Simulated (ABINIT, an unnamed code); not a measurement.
# A GW chain in ABINIT: MgO (Fm-3m), part 2 of 3

How does a plane-wave GW calculation on MgO (Fm-3m) run from the first input to the gap?

ABINIT 10.8.3.22 (patched build); PBE and many-body steps on it, plane waves. Known limits of the many-body steps: not at the basis limit; coarse k mesh.

So far. Step 2 (Ground state): The gap is direct, at Γ.

**3. Bands along the symmetry lines**

Level of this step: DFT, PBE, plane waves, norm-conserving pseudopotentials (ABINIT).

Levels along a band path, at the cheap level, show where the edges lie and whether the meshes to come will hold them.

The input, run.abi:

```
acell 3*1.0 Angstrom
rprim 
  -0.000000000000 2.097001392700 2.097001392700
  2.097001392700 -0.000000000000 2.097001392700
  2.097001392700 2.097001392700 -0.000000000000
ntypat 2
znucl 12 8
natom 2
typat 1 2
xred 
  0.000000000000 0.000000000000 0.000000000000
  0.500000000000 0.500000000000 0.500000000000
pp_dirpath "pseudos"
pseudos "Mg.upf, O.upf"
ecut 38
iscf -2
irdden 1
kptopt 0
nkpt 50
kpt 
  0.00000000 0.00000000 0.00000000
  0.06250000 0.00000000 0.06250000
  0.12500000 0.00000000 0.12500000
  0.18750000 0.00000000 0.18750000
  0.25000000 0.00000000 0.25000000
  0.31250000 0.00000000 0.31250000
  0.37500000 0.00000000 0.37500000
  0.43750000 0.00000000 0.43750000
  0.50000000 0.00000000 0.50000000
  0.51562500 0.03125000 0.51562500
  0.53125000 0.06250000 0.53125000
  0.54687500 0.09375000 0.54687500
  0.56250000 0.12500000 0.56250000
  0.57812500 0.15625000 0.57812500
  0.59375000 0.18750000 0.59375000
  0.60937500 0.21875000 0.60937500
  0.62500000 0.25000000 0.62500000
  0.37500000 0.37500000 0.75000000
  0.32812500 0.32812500 0.65625000
  0.28125000 0.28125000 0.56250000
  0.23437500 0.23437500 0.46875000
  0.18750000 0.18750000 0.37500000
  0.14062500 0.14062500 0.28125000
  0.09375000 0.09375000 0.18750000
  0.04687500 0.04687500 0.09375000
  0.00000000 0.00000000 0.00000000
  0.06250000 0.06250000 0.06250000
  0.12500000 0.12500000 0.12500000
  0.18750000 0.18750000 0.18750000
  0.25000000 0.25000000 0.25000000
  0.31250000 0.31250000 0.31250000
  0.37500000 0.37500000 0.37500000
  0.43750000 0.43750000 0.43750000
  0.50000000 0.50000000 0.50000000
  0.50000000 0.46875000 0.53125000
  0.50000000 0.43750000 0.56250000
  0.50000000 0.40625000 0.59375000
  0.50000000 0.37500000 0.62500000
  0.50000000 0.34375000 0.65625000
  0.50000000 0.31250000 0.68750000
  0.50000000 0.28125000 0.71875000
  0.50000000 0.25000000 0.75000000
  0.50000000 0.21875000 0.71875000
  0.50000000 0.18750000 0.68750000
  0.50000000 0.15625000 0.65625000
  0.50000000 0.12500000 0.62500000
  0.50000000 0.09375000 0.59375000
  0.50000000 0.06250000 0.56250000
  0.50000000 0.03125000 0.53125000
  0.50000000 0.00000000 0.50000000
istwfk *1
nband 15
nbdbuf 2
tolwfr 1e-08
nstep 40
prtwf 0
prtvol 0
indata_prefix "in"
outdata_prefix "out"
tmpdata_prefix "tmp"
```

Launch:

```console
$ abinit run.abi > log
```

Numbers of over 12 decimals in the logs are rounded to 6 here.

The log of the run:

```text
.Version 10.8.3.22 of ABINIT. v10.8.2 released Aug 2026.

 Symmetries : space group Fm -3 m (#225); Bravais cF (face-center cubic)
[... echo of the input left out ...]
== DATASET  1 ==================================================================
-   mpi_nproc: 1, omp_nthreads: -1 (-1 if OMP is not activated)

--- !DatasetInfo
iteration_state: {dtset: 1, }
dimensions: {natom: 2, nkpt: 50, mband: 15, nsppol: 1, nspinor: 1, nspden: 1, mpw: 1411, }
cutoff_energies: {ecut:  38.0, pawecutdg:  -1.0, }
electrons: {nelect:   1.60000000E+01, charge:   0.00000000E+00, occopt:   1.00000000E+00, tsmear:   1.00000000E-02, }

 Real(R)+Recip(G) space primitive vectors, cartesian coordinates (Bohr,Bohr^-1):
 R(1)=  0.0000000  3.9627583  3.9627583  G(1)= -0.1261747  0.1261747  0.1261747
 R(2)=  3.9627583  0.0000000  3.9627583  G(2)=  0.1261747 -0.1261747  0.1261747
 R(3)=  3.9627583  3.9627583  0.0000000  G(3)=  0.1261747  0.1261747 -0.1261747
 Unit cell volume ucvol=  1.2445798E+02 bohr^3
 Angles (23,13,12)=  6.00000000E+01  6.00000000E+01  6.00000000E+01 degrees

 getcut: wavevector=  0.0000  0.0000  0.0000  ngfft=  32  32  32
         ecut(hartree)=     38.000   => boxcut(ratio)=   2.05769

--- Pseudopotential description ------------------------------------------------
- Mg Generated using ONCVPSP code by D. R. Hamann
- 12.00000  10.00000  171031                  znucl, zion, pspdat
12 -101130 1 -1 1510                          pspcod,pspxc,lmax,lloc,mmax
     nproj     2     2     0
  pspatm : epsatm=    9.22893308
         --- l  ekb(1:nproj) -->
             0    2.250005   -0.808630
             1   -6.469357   -2.503313
 pspatm: atomic psp has been read  and splines computed

- O Generated using ONCVPSP code by D. R. Hamann
-  8.00000   6.00000  171031                  znucl, zion, pspdat
12 -101130 2 -1 936                           pspcod,pspxc,lmax,lloc,mmax
     nproj     2     2     1
  pspatm : epsatm=    6.19545534
         --- l  ekb(1:nproj) -->
             0    6.056735    0.824024
[...]
2   -1.331955
 pspatm: atomic psp has been read  and splines computed

--------------------------------------------------------------------------------

================================================================================
 prteigrs : about to open file out_EIG
 Non-SCF case, kpt    1 (  0.00000  0.00000  0.00000), residuals and eigenvalues=
  3.62E-09  2.32E-09  3.41E-09  4.94E-09  9.15E-09  1.91E-09  5.29E-09  8.93E-09
  4.40E-09  1.83E-09  8.92E-09  2.29E-09  6.87E-09  3.16E-08  2.61E-07
 -2.4797E+00 -1.2578E+00 -1.2578E+00 -1.2578E+00 -4.5613E-01  1.7790E-01
  1.7790E-01  1.7790E-01  3.5778E-01  7.6721E-01  7.6721E-01  7.6721E-01
[...]
Non-SCF case, kpt    2 (  0.06250  0.00000  0.06250), residuals and eigenvalues=
  3.02E-09  8.62E-09  1.99E-09  6.39E-09  3.31E-09  3.28E-09  1.66E-09  3.81E-09
[...]
3.33E-09  1.27E-09  8.65E-10  3.46E-09  1.92E-09  1.81E-09  5.31E-09  4.86E-09
  4.55E-09  6.95E-10  6.38E-09  1.73E-09  4.85E-09  4.94E-08  4.13E-07
[...]
Non-SCF case, kpt   49 (  0.50000  0.03125  0.53125), residuals and eigenvalues=
[...]
Non-SCF case, kpt   50 (  0.50000  0.00000  0.50000), residuals and eigenvalues=
[...]
-2.4793E+00 -1.2606E+00 -1.2589E+00 -1.2589E+00 -3.9813E-01  2.7623E-02
  1.2827E-01  1.2827E-01  5.1764E-01  5.5107E-01  6.6414E-01  8.8312E-01
[...]
--- !ResultsGS
iteration_state: {dtset: 1, }
comment   : Summary of ground state results
lattice_vectors:
- [ -0.0000000,   3.9627583,   3.9627583, ]
- [  3.9627583,  -0.0000000,   3.9627583, ]
- [  3.9627583,   3.9627583,  -0.0000000, ]
lattice_lengths: [   5.60419,    5.60419,    5.60419, ]
lattice_angles: [ 60.000,  60.000,  60.000, ] # degrees, (23, 13, 12)
lattice_volume:   1.2445798E+02
convergence: {deltae:  0.000E+00, res2:  0.000E+00, residm:  9.981E-09, diffor:  0.000E+00, }
etotal    :  -7.60504444E+01
entropy   :   0.00000000E+00
fermie    :   1.77897150E-01
cartesian_stress_tensor: null
pressure_GPa: null
xred      :
- [  0.0000E+00,   0.0000E+00,   0.0000E+00, Mg]
- [  5.0000E-01,   5.0000E-01,   5.0000E-01,  O]
cartesian_forces: null
force_length_stats: {min: null, max: null, mean: null, }

 Integrated electronic density in atomic spheres:
 ------------------------------------------------
 Atom  Sphere_radius  Integrated_density
[...]
================================================================================

 ----iterations are completed or convergence reached----

 Mean square residual over all n,k,spin=   35.766E-10; max=  99.810E-10
 reduced coordinates (array xred) for    2 atoms
       0.000000000000      0.000000000000      0.000000000000
       0.500000000000      0.500000000000      0.500000000000

 cartesian coordinates (angstrom) at end:
    1      0.000000     0.000000     0.000000
    2      2.097001     2.097001     2.097001
 length scales=  1.889726125908  1.889726125908  1.889726125908 bohr
              =  1.000000000000  1.000000000000  1.000000000000 angstroms
 prteigrs : about to open file out_EIG
 Eigenvalues (hartree) for nkpt=  50  k points:
 kpt#   1, nband= 15, wtk=  1.00000, kpt=  0.0000  0.0000  0.0000 (reduced coord)
[...]
kpt#   2, nband= 15, wtk=  1.00000, kpt=  0.0625  0.0000  0.0625 (reduced coord)
[...]
kpt#   3, nband= 15, wtk=  1.00000, kpt=  0.1250  0.0000  0.1250 (reduced coord)
[...]
kpt#  49, nband= 15, wtk=  1.00000, kpt=  0.5000  0.0313  0.5313 (reduced coord)
  -2.47926   -1.26059   -1.25893   -1.25892   -0.39804    0.02832    0.12683    0.12764
   0.51993    0.55330    0.66333    0.87823    0.88457    1.12988    1.18625
 kpt#  50, nband= 15, wtk=  1.00000, kpt=  0.5000  0.0000  0.5000 (reduced coord)
  -2.47926   -1.26059   -1.25891   -1.25891   -0.39813    0.02762    0.12827    0.12827
   0.51764    0.55107    0.66414    0.88312    0.88312    1.12685    1.18428

== END DATASET(S) ==============================================================
================================================================================

 -outvars: echo values of variables after computation  --------
            nband          15
             nkpt          50
          spgroup         225
 [... the other variables as echoed above ...]

 Calculation completed.
```

Numbers from this step:

* gap: 4.895 eV
* k of the valence top: 0, 0, 0
* k of the conduction bottom: 0, 0, 0
* least direct gap: 4.895 eV

The gap is 4.895 eV, as in the run before at this level.

Electronic bands along the path, in eV, zero at the top of the highest filled band; v1 is the highest filled band, c1 the lowest empty one:

```csv
point,v4,v3,v2,v1,c1,c2,c3,c4
Γ,-17.25,0.00,0.00,0.00,4.89,16.04,16.04,16.04
halfway,-16.47,-2.63,-0.74,-0.74,8.23,11.31,15.69,17.68
X,-15.67,-4.09,-1.35,-1.35,9.24,10.15,13.23,19.19
halfway,-15.66,-3.94,-1.80,-1.30,9.63,10.67,13.07,18.82
U,-15.65,-3.50,-2.72,-1.15,10.22,11.95,12.66,18.34
jump to K,-15.65,-3.50,-2.72,-1.15,10.22,11.95,12.66,18.34
halfway,-16.39,-2.94,-1.18,-0.39,8.32,12.13,15.56,18.15
Γ,-17.25,0.00,0.00,0.00,4.89,16.04,16.04,16.04
halfway,-16.63,-2.66,-0.34,-0.34,7.24,12.72,16.87,16.87
L,-15.90,-4.64,-0.65,-0.65,8.02,12.76,16.49,16.49
halfway,-15.76,-4.02,-1.94,-0.99,9.80,12.34,13.67,17.10
W,-15.61,-2.96,-2.96,-1.78,11.77,11.77,12.35,15.74
halfway,-15.64,-3.79,-1.90,-1.57,10.13,11.04,12.89,17.56
X,-15.67,-4.09,-1.35,-1.35,9.24,10.15,13.23,19.19
```

The electronic bands as a text plot (rows in eV, shown from -8.0 to 10.9 only):

```
   10.5 |       ++ +++++  ++++                         +     ++++
    9.7 |         +++ ++++    ++                      +       ++
    8.9 |       ++   +                              ++          +
    8.1 |     ++                +              +++++
    7.4 |    +                   ++         +++
    6.6 |                          ++      +
    5.8 |  ++                            ++
    5.0 |++                          ++++
    4.2 |
    3.4 |
    2.6 |
    1.8 |
    1.1 |
    0.3 |**                        ********
   -0.5 | ******            **********  *  ***********
   -1.3 |  **   ************    *  **    **         ******   ****
   -2.1 |    *         **   **** **        *          **  ****
   -2.9 |     ****       ***    *           *           ****
   -3.7 |         *** **********             **       ***   ****
   -4.5 |            *                         *******          *
   -5.2 |
   -6.0 |
   -6.8 |
   -7.6 |
         Γ           X  U|K            Γ         L        W     X
```

**4. Empty states on the mesh, 4×4×4 mesh, 28 bands**

The sums over transitions need many empty states on a uniform mesh; this step solves for them.

The input, run.abi:

```
acell 3*1.0 Angstrom
rprim 
  -0.000000000000 2.097001392700 2.097001392700
  2.097001392700 -0.000000000000 2.097001392700
  2.097001392700 2.097001392700 -0.000000000000
ntypat 2
znucl 12 8
natom 2
typat 1 2
xred 
  0.000000000000 0.000000000000 0.000000000000
  0.500000000000 0.500000000000 0.500000000000
pp_dirpath "pseudos"
pseudos "Mg.upf, O.upf"
ecut 38
ngkpt 4 4 4
nshiftk 1
shiftk 0 0 0
kptopt 1
chksymbreak 0
iscf -2
irdden 1
istwfk *1
nband 28
nbdbuf 4
tolwfr 1e-09
nstep 60
prtvol 0
indata_prefix "in"
outdata_prefix "out"
tmpdata_prefix "tmp"
```

Launch:

```console
$ abinit run.abi > log
```

The log of the run:

```text
.Version 10.8.3.22 of ABINIT. v10.8.2 released Aug 2026.

 Symmetries : space group Fm -3 m (#225); Bravais cF (face-center cubic)
[... echo of the input left out ...]
== DATASET  1 ==================================================================
-   mpi_nproc: 1, omp_nthreads: -1 (-1 if OMP is not activated)

--- !DatasetInfo
iteration_state: {dtset: 1, }
dimensions: {natom: 2, nkpt: 8, mband: 28, nsppol: 1, nspinor: 1, nspden: 1, mpw: 1411, }
cutoff_energies: {ecut:  38.0, pawecutdg:  -1.0, }
electrons: {nelect:   1.60000000E+01, charge:   0.00000000E+00, occopt:   1.00000000E+00, tsmear:   1.00000000E-02, }

 Real(R)+Recip(G) space primitive vectors, cartesian coordinates (Bohr,Bohr^-1):
 R(1)=  0.0000000  3.9627583  3.9627583  G(1)= -0.1261747  0.1261747  0.1261747
 R(2)=  3.9627583  0.0000000  3.9627583  G(2)=  0.1261747 -0.1261747  0.1261747
 R(3)=  3.9627583  3.9627583  0.0000000  G(3)=  0.1261747  0.1261747 -0.1261747
 Unit cell volume ucvol=  1.2445798E+02 bohr^3
 Angles (23,13,12)=  6.00000000E+01  6.00000000E+01  6.00000000E+01 degrees

 getcut: wavevector=  0.0000  0.0000  0.0000  ngfft=  32  32  32
         ecut(hartree)=     38.000   => boxcut(ratio)=   2.05769

--- Pseudopotential description ------------------------------------------------
- Mg Generated using ONCVPSP code by D. R. Hamann
- 12.00000  10.00000  171031                  znucl, zion, pspdat
12 -101130 1 -1 1510                          pspcod,pspxc,lmax,lloc,mmax
     nproj     2     2     0
  pspatm : epsatm=    9.22893308
         --- l  ekb(1:nproj) -->
             0    2.250005   -0.808630
             1   -6.469357   -2.503313
 pspatm: atomic psp has been read  and splines computed

- O Generated using ONCVPSP code by D. R. Hamann
-  8.00000   6.00000  171031                  znucl, zion, pspdat
12 -101130 2 -1 936                           pspcod,pspxc,lmax,lloc,mmax
     nproj     2     2     1
  pspatm : epsatm=    6.19545534
         --- l  ekb(1:nproj) -->
             0    6.056735    0.824024
[...]
2   -1.331955
 pspatm: atomic psp has been read  and splines computed

--------------------------------------------------------------------------------

================================================================================
 prteigrs : about to open file out_EIG
 Non-SCF case, kpt    1 (  0.00000  0.00000  0.00000), residuals and eigenvalues=
  8.93E-10  1.16E-10  5.32E-10  6.18E-10  5.11E-11  2.58E-10  7.56E-10  3.78E-10
  4.04E-11  7.29E-11  9.99E-11  1.51E-10  3.41E-11  1.25E-10  6.09E-10  3.20E-10
  9.91E-10  7.69E-10  2.36E-10  6.85E-10  5.38E-10  3.19E-10  1.63E-10  4.01E-10
  9.27E-10  2.58E-05  2.75E-04  7.13E-08
 -2.4797E+00 -1.2578E+00 -1.2578E+00 -1.2578E+00 -4.5613E-01  1.7790E-01
  1.7790E-01  1.7790E-01  3.5778E-01  7.6721E-01  7.6721E-01  7.6721E-01
  9.0692E-01  9.8181E-01  9.8181E-01  1.0811E+00  1.0811E+00  1.0811E+00
  1.5991E+00  1.5991E+00  1.5991E+00  1.6272E+00  2.0559E+00  2.0559E+00
  2.0559E+00  2.2529E+00  2.2529E+00  2.2869E+00
 prteigrs : prtvol=0 or 1, do not print more k-points.

--- !ResultsGS
iteration_state: {dtset: 1, }
comment   : Summary of ground state results
lattice_vectors:
- [ -0.0000000,   3.9627583,   3.9627583, ]
- [  3.9627583,  -0.0000000,   3.9627583, ]
- [  3.9627583,   3.9627583,  -0.0000000, ]
lattice_lengths: [   5.60419,    5.60419,    5.60419, ]
lattice_angles: [ 60.000,  60.000,  60.000, ] # degrees, (23, 13, 12)
lattice_volume:   1.2445798E+02
convergence: {deltae:  0.000E+00, res2:  0.000E+00, residm:  9.958E-10, diffor:  0.000E+00, }
etotal    :  -7.60504444E+01
entropy   :   0.00000000E+00
fermie    :   1.77897150E-01
cartesian_stress_tensor: null
pressure_GPa: null
xred      :
- [  0.0000E+00,   0.0000E+00,   0.0000E+00, Mg]
- [  5.0000E-01,   5.0000E-01,   5.0000E-01,  O]
cartesian_forces: null
force_length_stats: {min: null, max: null, mean: null, }

 Integrated electronic density in atomic spheres:
 ------------------------------------------------
 Atom  Sphere_radius  Integrated_density
[...]
================================================================================

 ----iterations are completed or convergence reached----

 Mean square residual over all n,k,spin=   37.665E-11; max=  99.577E-11
 reduced coordinates (array xred) for    2 atoms
       0.000000000000      0.000000000000      0.000000000000
       0.500000000000      0.500000000000      0.500000000000

 cartesian coordinates (angstrom) at end:
    1      0.000000     0.000000     0.000000
    2      2.097001     2.097001     2.097001
 length scales=  1.889726125908  1.889726125908  1.889726125908 bohr
              =  1.000000000000  1.000000000000  1.000000000000 angstroms
 prteigrs : about to open file out_EIG
 Eigenvalues (hartree) for nkpt=   8  k points:
 kpt#   1, nband= 28, wtk=  0.01563, kpt=  0.0000  0.0000  0.0000 (reduced coord)
  -2.47971   -1.25783   -1.25783   -1.25783   -0.45613    0.17790    0.17790    0.17790
   0.35778    0.76721    0.76721    0.76721    0.90692    0.98181    0.98181    1.08114
   1.08114    1.08114    1.59906    1.59906    1.59906    1.62719    2.05588    2.05588
   2.05588    2.25290    2.25292    2.28687
 prteigrs : prtvol=0 or 1, do not print more k-points.

== END DATASET(S) ==============================================================
================================================================================

 -outvars: echo values of variables after computation  --------
            nband          28
             nkpt           8
          spgroup         225
 [... the other variables as echoed above ...]

 Calculation completed.
```

This step gave:

```
gap                                                           : 4.895 eV
k of the valence top                                          : 0, 0, 0
k of the conduction bottom                                    : 0, 0, 0
least direct gap                                              : 4.895 eV
k points computed                                             : 8
lowest point of the top converged band, above the valence top : 43.27 eV
```

On this mesh the gap is 4.895 eV.

**5. Screening, 4×4×4 mesh, 24 bands, screening to 119.7 eV**

The RPA dielectric matrix is built and inverted for each q.

This step: RPA screening on PBE, plane waves, norm-conserving pseudopotentials.

Edit run.abi of step 4 so:

```diff
@@ -20,10 +20,11 @@
 chksymbreak 0
-iscf -2
-irdden 1
 istwfk *1
-nband 28
-nbdbuf 4
-tolwfr 1e-09
-nstep 60
-prtvol 0
+occopt 1
+irdwfk 1
+optdriver 3
+nband 24
+ecuteps 4.4
+inclvkb 2
+awtr 1
+symchi 1
 indata_prefix "in"
```

Launch:

```console
$ abinit run.abi > log
```

The log of the run:

```text
.Version 10.8.3.22 of ABINIT. v10.8.2 released Aug 2026.

 Symmetries : space group Fm -3 m (#225); Bravais cF (face-center cubic)
[... echo of the input left out ...]
== DATASET  1 ==================================================================
-   mpi_nproc: 1, omp_nthreads: -1 (-1 if OMP is not activated)

--- !DatasetInfo
iteration_state: {dtset: 1, }
dimensions: {natom: 2, nkpt: 8, mband: 24, nsppol: 1, nspinor: 1, nspden: 1, mpw: 1411, }
cutoff_energies: {ecut:  38.0, pawecutdg:  -1.0, }
electrons: {nelect:   1.60000000E+01, charge:   0.00000000E+00, occopt:   1.00000000E+00, tsmear:   1.00000000E-02, }

 SCREENING: Calculation of the susceptibility and dielectric matrices

 Based on a program developped by R.W. Godby, V. Olevano, G. Onida, and L. Reining.
 Incorporated in ABINIT by V. Olevano, G.-M. Rignanese, and M. Torrent.
.Using double precision arithmetic ; gwpc =  8

[... cell and pseudopotentials left out ...]
--------------------------------------------------------------------------------

 ==== K-mesh for the wavefunctions ====
 Number of points in the irreducible wedge :     8
[... list of points left out ...]
 Together with 48 symmetry operations and time-reversal symmetry
 yields    64 points in the full Brillouin Zone.

 ==== Q-mesh for the screening function ====
 Number of points in the irreducible wedge :     8
[... list of points left out ...]
 Together with 48 symmetry operations and time-reversal symmetry
 yields    64 points in the full Brillouin Zone.

 setmesh: FFT mesh size selected  =    24x   24x   24
          total number of points  =        13824

 vcoul_init : cutoff-mode = AUXILIARY_FUNCTION
 q-points for optical limit:   1
     1)      0.000010    0.000020    0.000030

- screening: taking advantage of time-reversal symmetry
- Maximum band index for partially occupied states nbvw = 8
- Remaining bands to be divided among processors   nbcw = 16
- Number of bands treated by each node ~16

 Number of electrons calculated from density =   16.0000; Expected =   16.0000
 average of density, n =  0.128557
 r_s =    1.2291
 omega_plasma =   34.5863 [eV]

 calculating chi0 at frequencies [eV] :
  1    0.000000E+00    0.000000E+00
  2    0.000000E+00    3.458631E+01

--------------------------------------------------------------------------------
  q-point number  1        q = ( 0.000000, 0.000000, 0.000000) [r.l.u.]
--------------------------------------------------------------------------------
[... chi0 elements left out ...]
 For q-point:  0.000010 0.000020 0.000030
  dielectric constant =   3.1750
  dielectric constant without local fields =   3.3722

  Average fulfillment of the sum rule on Im[epsilon] for q-point    1 :     23.76  [%]
[... wings left out ...]
  q-point number  2        q = ( 0.250000, 0.000000, 0.000000) [r.l.u.]
--------------------------------------------------------------------------------
[... chi0 elements left out ...]
  Average fulfillment of the sum rule on Im[epsilon] for q-point    2 :     43.59  [%]

 [... 6 further q-points ...]
```

This step gave:

| Quantity | Value |
| --- | --- |
| ε∞ with local fields, on this mesh, along the program's q direction | 3.175 |
| the same without local fields | 3.372 |
| plasma frequency | 34.59 eV |
| plane waves in the screening matrix | 59 |

Local fields lower ε∞ by 6 %. On a Γ-centred mesh this coarse the value itself is usually too large, while a short band sum pulls it down.

(Part 2 of 3 ends here.)

[Paths, hosts, dates, memory and timing lines, banners, echoed tables and standing remarks are left out of the program output.]

[Logs are printed without paths, hosts, clocks, repeated set-up lines and the standing remarks that a program may print on its own settings, such as how far it seeks lower states.]

[Runs of the session that timed out or met a known fault of the program may be left out.]

[Hosts, paths, dates, database ids (printed as entryN), source tags and the programs' standing remarks are cut or masked in the printed files.]

[G0W0 gaps are taken among the corrected bands and points alone; a level outside them can change the order at an edge.]

[Where the unnamed code stands beside ABINIT at settings called matched, ABINIT's density can come from a denser mesh and the files from another edition; pairs whose starting gaps differed by over 0.03 eV were left out, so agreement reads better than it is.]
